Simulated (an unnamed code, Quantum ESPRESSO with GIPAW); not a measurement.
# K2NaYF6: NMR parameters from first principles, part 2 of 2

Wanted: NMR shieldings and quadrupolar couplings for each site of K2NaYF6.

Quantum ESPRESSO with GIPAW; PBEsol.

So far. Step 2 (Self-consistent run): It converged in 13 cycles to an estimated accuracy of 7e-12 Ry, on 4 irreducible k-points.

## (3) Magnetic response

Level of this step: DFT, PBEsol, plane-wave PAW (pslibrary 1.0.0 recipes), scalar-relativistic, GIPAW shieldings (Quantum ESPRESSO with GIPAW).

A uniform field breaks periodicity, so gipaw.x applies it as a wave of small q and takes the limit. It solves for the first-order states, builds the induced current and gets the field at each nucleus by Biot–Savart; the PAW spheres add what the smooth waves miss near the nuclei. pawproj makes the reconstruction use the PAW data sets' own projectors.

The input, nmr.in:

```
&inputgipaw
  job = 'nmr'
  prefix = 'x'
  tmp_dir = './tmp/'
  restart_mode = 'from_scratch'
  verbosity = 'low'
  q_gipaw = 0.01
  spline_ps = .true.
  conv_threshold = 1.0d-14
  use_nmr_macroscopic_shape = .false.
  pawproj(1) = .true.
  pawproj(2) = .true.
  pawproj(3) = .true.
  pawproj(4) = .true.
/
```

On the command line:

```console
$ mpirun -np 4 gipaw.x -in nmr.in > nmr.out
```

The program printed:

```text
[banner, memory and clock lines left out]
[a note of our patched build left out]

     Parallelizing q-star over 1 images

     IMPORTANT: XC functional enforced from input :
     Exchange-correlation= PBESOL
                           (   1   4  10   8   0   0   0)
     Any further DFT definition will be discarded
     Please, verify this is what you really want

[...]
projs nearly linearly dependent: l=0  n1,n2= 1, 2  s=  0.99281050
[...]
projs nearly linearly dependent: l=0  n1,n2= 1, 2  s=  0.99583929
[...]
alpha_pv=     92.4606 eV

     spline_ps is .false., expect some extrapolation errors

     q-space interpolation up to    90.00 Rydberg

     GIPAW job: nmr
     NMR macroscopic correction: no
[...]
Computing the magnetic susceptibility     isolve=0    ethr=  0.1000E-13
     Starting from scratch
     k-point #    1 of     4      pool #  1
[...]
End of magnetic susceptibility calculation

     f-sum rule (1st term):
           -72.3850          0.0000          0.0000
             0.0000        -72.3850          0.0000
             0.0000          0.0000        -72.3850

     f-sum rule (2nd term):
            -2.7876          0.0000          0.0000
             0.0000         -2.7876          0.0000
             0.0000          0.0000         -2.7876

     f-sum rule (should be   -75.1691):
           -75.1726          0.0000          0.0000
             0.0000        -75.1726          0.0000
             0.0000          0.0000        -75.1726

[... susceptibilities left out ...]
     Contributions to the NMR chemical shifts: -------------------------------

     Macroscopic shape contribution in ppm:                    0.00
             0.0000          0.0000          0.0000
             0.0000          0.0000          0.0000
             0.0000          0.0000          0.0000

     Core contribution in ppm:

     Atom  1  Y   pos: (  0.000000  0.000000  0.000000)  core sigma:        3553.05
     Atom  2  K   pos: (  0.353553  0.353553  0.353553)  core sigma:        1192.38
     Atom  3  K   pos: (  1.060660  1.060660  1.060660)  core sigma:        1192.38
     Atom  4  Na  pos: (  0.707107  0.707107  0.707107)  core sigma:         376.66
     Atom  5  F   pos: (  0.707107  0.707107  1.071714)  core sigma:         305.83
     Atom  6  F   pos: (  0.707107  1.071714  0.707107)  core sigma:         305.83
     Atom  7  F   pos: (  0.707107  0.342500  0.707107)  core sigma:         305.83
     Atom  8  F   pos: (  1.071714  0.707107  0.707107)  core sigma:         305.83
     Atom  9  F   pos: (  0.707107  0.707107  0.342500)  core sigma:         305.83
     Atom 10  F   pos: (  0.342500  0.707107  0.707107)  core sigma:         305.83

     Bare contribution in ppm:

     Atom  1  Y   pos: (  0.000000  0.000000  0.000000)  bare sigma:          67.52
[...]
Atom  2  K   pos: (  0.353553  0.353553  0.353553)  bare sigma:         128.28
[...]
Atom  3  K   pos: (  1.060660  1.060660  1.060660)  bare sigma:         128.28
[...]
Atom  4  Na  pos: (  0.707107  0.707107  0.707107)  bare sigma:         126.72
[...]
Atom  5  F   pos: (  0.707107  0.707107  1.071714)  bare sigma:          78.46
[...]
Atom  6  F   pos: (  0.707107  1.071714  0.707107)  bare sigma:          78.46
[...]
Atom  7  F   pos: (  0.707107  0.342500  0.707107)  bare sigma:          78.46
[...]
Atom  8  F   pos: (  1.071714  0.707107  0.707107)  bare sigma:          78.46
[...]
Atom  9  F   pos: (  0.707107  0.707107  0.342500)  bare sigma:          78.46
[...]
Atom 10  F   pos: (  0.342500  0.707107  0.707107)  bare sigma:          78.46
[...]
Diamagnetic contribution in ppm:

     Atom  1  Y   pos: (  0.000000  0.000000  0.000000)  dia sigma:         -28.32
[...]
Atom  2  K   pos: (  0.353553  0.353553  0.353553)  dia sigma:          -3.50
[...]
Atom  3  K   pos: (  1.060660  1.060660  1.060660)  dia sigma:          -3.50
[...]
Atom  4  Na  pos: (  0.707107  0.707107  0.707107)  dia sigma:         108.21
[...]
Atom  5  F   pos: (  0.707107  0.707107  1.071714)  dia sigma:          43.01
[...]
Atom  6  F   pos: (  0.707107  1.071714  0.707107)  dia sigma:          43.01
[...]
Atom  7  F   pos: (  0.707107  0.342500  0.707107)  dia sigma:          43.01
[...]
Atom  8  F   pos: (  1.071714  0.707107  0.707107)  dia sigma:          43.01
[...]
Atom  9  F   pos: (  0.707107  0.707107  0.342500)  dia sigma:          43.01
[...]
Atom 10  F   pos: (  0.342500  0.707107  0.707107)  dia sigma:          43.01
[...]
Paramagnetic contribution in ppm:

     Atom  1  Y   pos: (  0.000000  0.000000  0.000000)  para sigma:       -2008.24
[...]
Atom  2  K   pos: (  0.353553  0.353553  0.353553)  para sigma:        -173.73
[...]
Atom  3  K   pos: (  1.060660  1.060660  1.060660)  para sigma:        -173.73
[...]
Atom  4  Na  pos: (  0.707107  0.707107  0.707107)  para sigma:         600.14
[...]
Atom  5  F   pos: (  0.707107  0.707107  1.071714)  para sigma:         115.41
[...]
Atom  6  F   pos: (  0.707107  1.071714  0.707107)  para sigma:         115.41
[...]
Atom  7  F   pos: (  0.707107  0.342500  0.707107)  para sigma:         115.41
[...]
Atom  8  F   pos: (  1.071714  0.707107  0.707107)  para sigma:         115.41
[...]
Atom  9  F   pos: (  0.707107  0.707107  0.342500)  para sigma:         115.41
[...]
Atom 10  F   pos: (  0.342500  0.707107  0.707107)  para sigma:         115.41
[...]
Paramagnetic US occ-occ contribution in ppm:

     Atom  1  Y   pos: (  0.000000  0.000000  0.000000)  para_oo sigma:         -17.45
[...]
Atom  2  K   pos: (  0.353553  0.353553  0.353553)  para_oo sigma:          -0.45
[...]
Atom  3  K   pos: (  1.060660  1.060660  1.060660)  para_oo sigma:          -0.45
[...]
Atom  4  Na  pos: (  0.707107  0.707107  0.707107)  para_oo sigma:          -2.63
[...]
Atom  5  F   pos: (  0.707107  0.707107  1.071714)  para_oo sigma:           0.29
[...]
Atom  6  F   pos: (  0.707107  1.071714  0.707107)  para_oo sigma:           0.29
[...]
Atom  7  F   pos: (  0.707107  0.342500  0.707107)  para_oo sigma:           0.29
[...]
Atom  8  F   pos: (  1.071714  0.707107  0.707107)  para_oo sigma:           0.29
[...]
Atom  9  F   pos: (  0.707107  0.707107  0.342500)  para_oo sigma:           0.29
[...]
Atom 10  F   pos: (  0.342500  0.707107  0.707107)  para_oo sigma:           0.29
[...]
Paramagnetic US L_R Q_R contribution in ppm:

     Atom  1  Y   pos: (  0.000000  0.000000  0.000000)  para_lq sigma:         889.81
[...]
Atom  2  K   pos: (  0.353553  0.353553  0.353553)  para_lq sigma:         105.07
[...]
Atom  3  K   pos: (  1.060660  1.060660  1.060660)  para_lq sigma:         105.07
[...]
Atom  4  Na  pos: (  0.707107  0.707107  0.707107)  para_lq sigma:        -661.87
[...]
Atom  5  F   pos: (  0.707107  0.707107  1.071714)  para_lq sigma:        -313.52
[...]
Atom  6  F   pos: (  0.707107  1.071714  0.707107)  para_lq sigma:        -313.52
[...]
Atom  7  F   pos: (  0.707107  0.342500  0.707107)  para_lq sigma:        -313.52
[...]
Atom  8  F   pos: (  1.071714  0.707107  0.707107)  para_lq sigma:        -313.52
[...]
Atom  9  F   pos: (  0.707107  0.707107  0.342500)  para_lq sigma:        -313.52
[...]
Atom 10  F   pos: (  0.342500  0.707107  0.707107)  para_lq sigma:        -313.52
[...]
Total NMR chemical shifts in ppm: ---------------------------------------
     (adopting the Simpson convention for anisotropy and asymmetry)-----------

     Atom  1  Y   pos: (  0.000000  0.000000  0.000000)  Total sigma:        2456.38
          2456.3794         -0.0000          0.0000
            -0.0000       2456.3794          0.0000
             0.0000          0.0000       2456.3794

     Y       1    anisotropy:      0.00    eta:    0.0000
[...]
Atom  2  K   pos: (  0.353553  0.353553  0.353553)  Total sigma:        1248.05
          1248.0498         -0.0000         -0.0000
            -0.0000       1248.0498         -0.0000
            -0.0000         -0.0000       1248.0498

     K       2    anisotropy:      0.00    eta:    0.0000
[...]
Atom  3  K   pos: (  1.060660  1.060660  1.060660)  Total sigma:        1248.05
[... its tensor is left out ...]
     Atom  4  Na  pos: (  0.707107  0.707107  0.707107)  Total sigma:         547.24
           547.2415          0.0000          0.0000
             0.0000        547.2415          0.0000
             0.0000          0.0000        547.2415

     Na      4    anisotropy:      0.00    eta:    0.0000
[...]
Atom  5  F   pos: (  0.707107  0.707107  1.071714)  Total sigma:         229.48
           158.1210          0.0000          0.0000
             0.0000        158.1210          0.0000
             0.0000          0.0000        372.1844

     F       5    anisotropy:    214.06    eta:    0.0000
[...]
Atom  6  F   pos: (  0.707107  1.071714  0.707107)  Total sigma:         229.48
[... its tensor is left out ...]
     Atom  7  F   pos: (  0.707107  0.342500  0.707107)  Total sigma:         229.48
[... its tensor is left out ...]
     Atom  8  F   pos: (  1.071714  0.707107  0.707107)  Total sigma:         229.48
[... its tensor is left out ...]
     Atom  9  F   pos: (  0.707107  0.707107  0.342500)  Total sigma:         229.48
[... its tensor is left out ...]
     Atom 10  F   pos: (  0.342500  0.707107  0.707107)  Total sigma:         229.48
[... its tensor is left out ...]
```

The f-sum rule is met to 0.0035 of 75.2 (0.005 %). Converged shieldings require that this miss be small, but a small miss does not prove them.

From the symmetric part of each tensor, with principal values σ11 ≤ σ22 ≤ σ33: σ_iso is their mean, the span is σ33 − σ11 and the skew 3(σ_iso − σ22)/span. (gipaw.x prints an anisotropy in another convention.)

```csv
site,atom no.,atoms in cell,σ_iso (ppm),span (ppm),skew
Y,1,1,2456.4,0.0,-
K,2,2,1248.0,0.0,-
Na,4,1,547.2,0.0,-
F,5,6,229.5,214.1,1.00
```

The macroscopic shape term is switched off. For a spherical sample the valence susceptibility of this run would add about 7 ppm to every site, a rough estimate, since the susceptibility converges slowly and lacks part of the PAW terms. Differences within the crystal don't depend on it, but shieldings of different compounds can't be compared to better than a few ppm without it.

Y, K and Na sit on cubic site symmetry, where the tensor must be isotropic. An axis of order three or more runs through F, so two principal values coincide and the skew is ±1. In this run the largest span is that of F (site symmetry 4mm), with principal values 158.1, 158.1 and 372.2 ppm.

How the isotropic values are made up (ppm). The core part is that of the free atom's core; bare is the current of the smooth valence states; the last two are what the PAW spheres add to the diamagnetic and the paramagnetic current:

```
site    core   bare  reconstruction, dia  reconstruction, para
   Y  3553.1   67.5                -28.3               -1135.9
   K  1192.4  128.3                 -3.5                 -69.1
  Na   376.7  126.7                108.2                 -64.4
   F   305.8   78.5                 43.0                -197.8
```

The quadrupolar nuclei (23Na and 39K) sit on sites where the field gradient vanishes by symmetry, so they have no quadrupolar coupling.

## (4) From shieldings to shifts

Spectra are read against a reference compound, and shifts rise as shieldings fall. A slope other than one corrects for the functional's tendency to overstate or understate differences of shielding.

Reference lines, from the same functional and files: 19F: δ = (90.6 − σ) / 1.258, zero at CFCl3, fitted to 14 measured values, from BaF2, BaLiF3, CdF2, InF3, K3YF6, KF, LiF, MgF2 and NaF and others, with a scatter of 7.1 ppm r.m.s. (CaF2, LaF3 and ScF3 fall off this line, as semilocal functionals put their cations' empty d or f shells too low, and are left out), on σ without the shape term; 23Na: δ = (539.3 − σ), zero at aqueous Na+, fitted to 4 measured values, from Na2Si2O5, NaCl, NaF and NaI, with a scatter of 2.1 ppm r.m.s., on σ without the shape term. Kinds of site that fitted badly were split off after the misses were seen, so the scatter is that of the points kept.

Covalently bonded atoms count as neighbours within 1.18 times the sum of their radii. Otherwise a cation's neighbours lie within 1.2 times its shortest bond (1.3 for large cations, each anion's radius taken off where they differ), and an anion's are the cations that count it.

```csv
site,atom no.,atoms in cell,surroundings,bonds (Å),δ_iso (ppm)
Y,1,1,YF6,2.159,-
K,2,2,KF12,3.153,-
Na,4,1,NaF6,2.299,-7.9
F,5,6,bound to YNaK4,2.16 to 3.15,-110.5
```

Simulated spectrum: 19F MAS at 100 kHz, 20 T (801.6 MHz), lines broadened by 2 ppm; rigid lattice, with dipolar and J couplings left out. Its lines over 1.5 % of the strongest:

```csv
δ (ppm),area
14.3,0.06
-110.5,1.00
-235.2,0.05
```

Spinning sidebands lie 124.8 ppm apart.

Simulated spectrum, 23Na fast MAS, 18.8 T (211.9 MHz), lines broadened by 0.8 ppm; rigid lattice, with dipolar and J couplings and satellite transitions left out: a single narrow line at -7.9 ppm.

## (5) Cost against result

Each row names what was changed: another mesh tests the sampling of the zone; GIPAW's default projectors test the reconstruction.

Changes of σ_iso (ppm) against the run above (PBEsol, cutoffs 75 and 450 Ry, mesh 3×3×3).

```csv
run,f-sum miss,Y,K,Na,F
mesh 4×4×4,0.0025,+0.2,+0.1,+0.0,+0.2
GIPAW's own projectors,0.0035,+0.9,-0.1,-18.4,-0.8
```

The largest move is -18.4 ppm, on Na, from GIPAW's own projectors.

## (6) Results

| Item | Value |
| --- | --- |
| 19F shift | -110.5 ppm |
| 23Na shift | -7.9 ppm |
| 89Y shielding without shape term | 2456.4 ppm |
| 39K shielding without shape term | 1248.0 ppm |

19F has one site (bound to YNaK4), with isotropic shift -110.5 ppm. 23Na has one site (NaF6), with isotropic shift -7.9 ppm. Going to mesh 4×4×4 changes no isotropic shielding by more than 0.16 ppm, so the main run is converged in that respect. A higher cutoff was not carried through on these files. The scalar-relativistic files are used with non-relativistic response operators, which weighs most on the heavy atoms' own shieldings. This build of gipaw.x prints that it is not audited and that its numbers are no references by themselves. It also reports spline_ps as false although the input sets it; why was not traced.

[Banner, clock, file and message-heading lines were taken out of the pw.x and gipaw.x logs.]

[Logs are printed without paths, hosts, clocks, repeated set-up lines and the standing remarks that a program may print on its own settings, such as how far it seeks lower states.]

[Hosts, paths, dates, database ids (printed as entryN), source tags and the programs' standing remarks are cut or masked in the printed files.]

[Where no reference line passes its bar on scatter, no shift is given, so a measured shift of this compound may stand uncompared.]

[This study's Quantum ESPRESSO runs used a patched development version (8.0dev).]
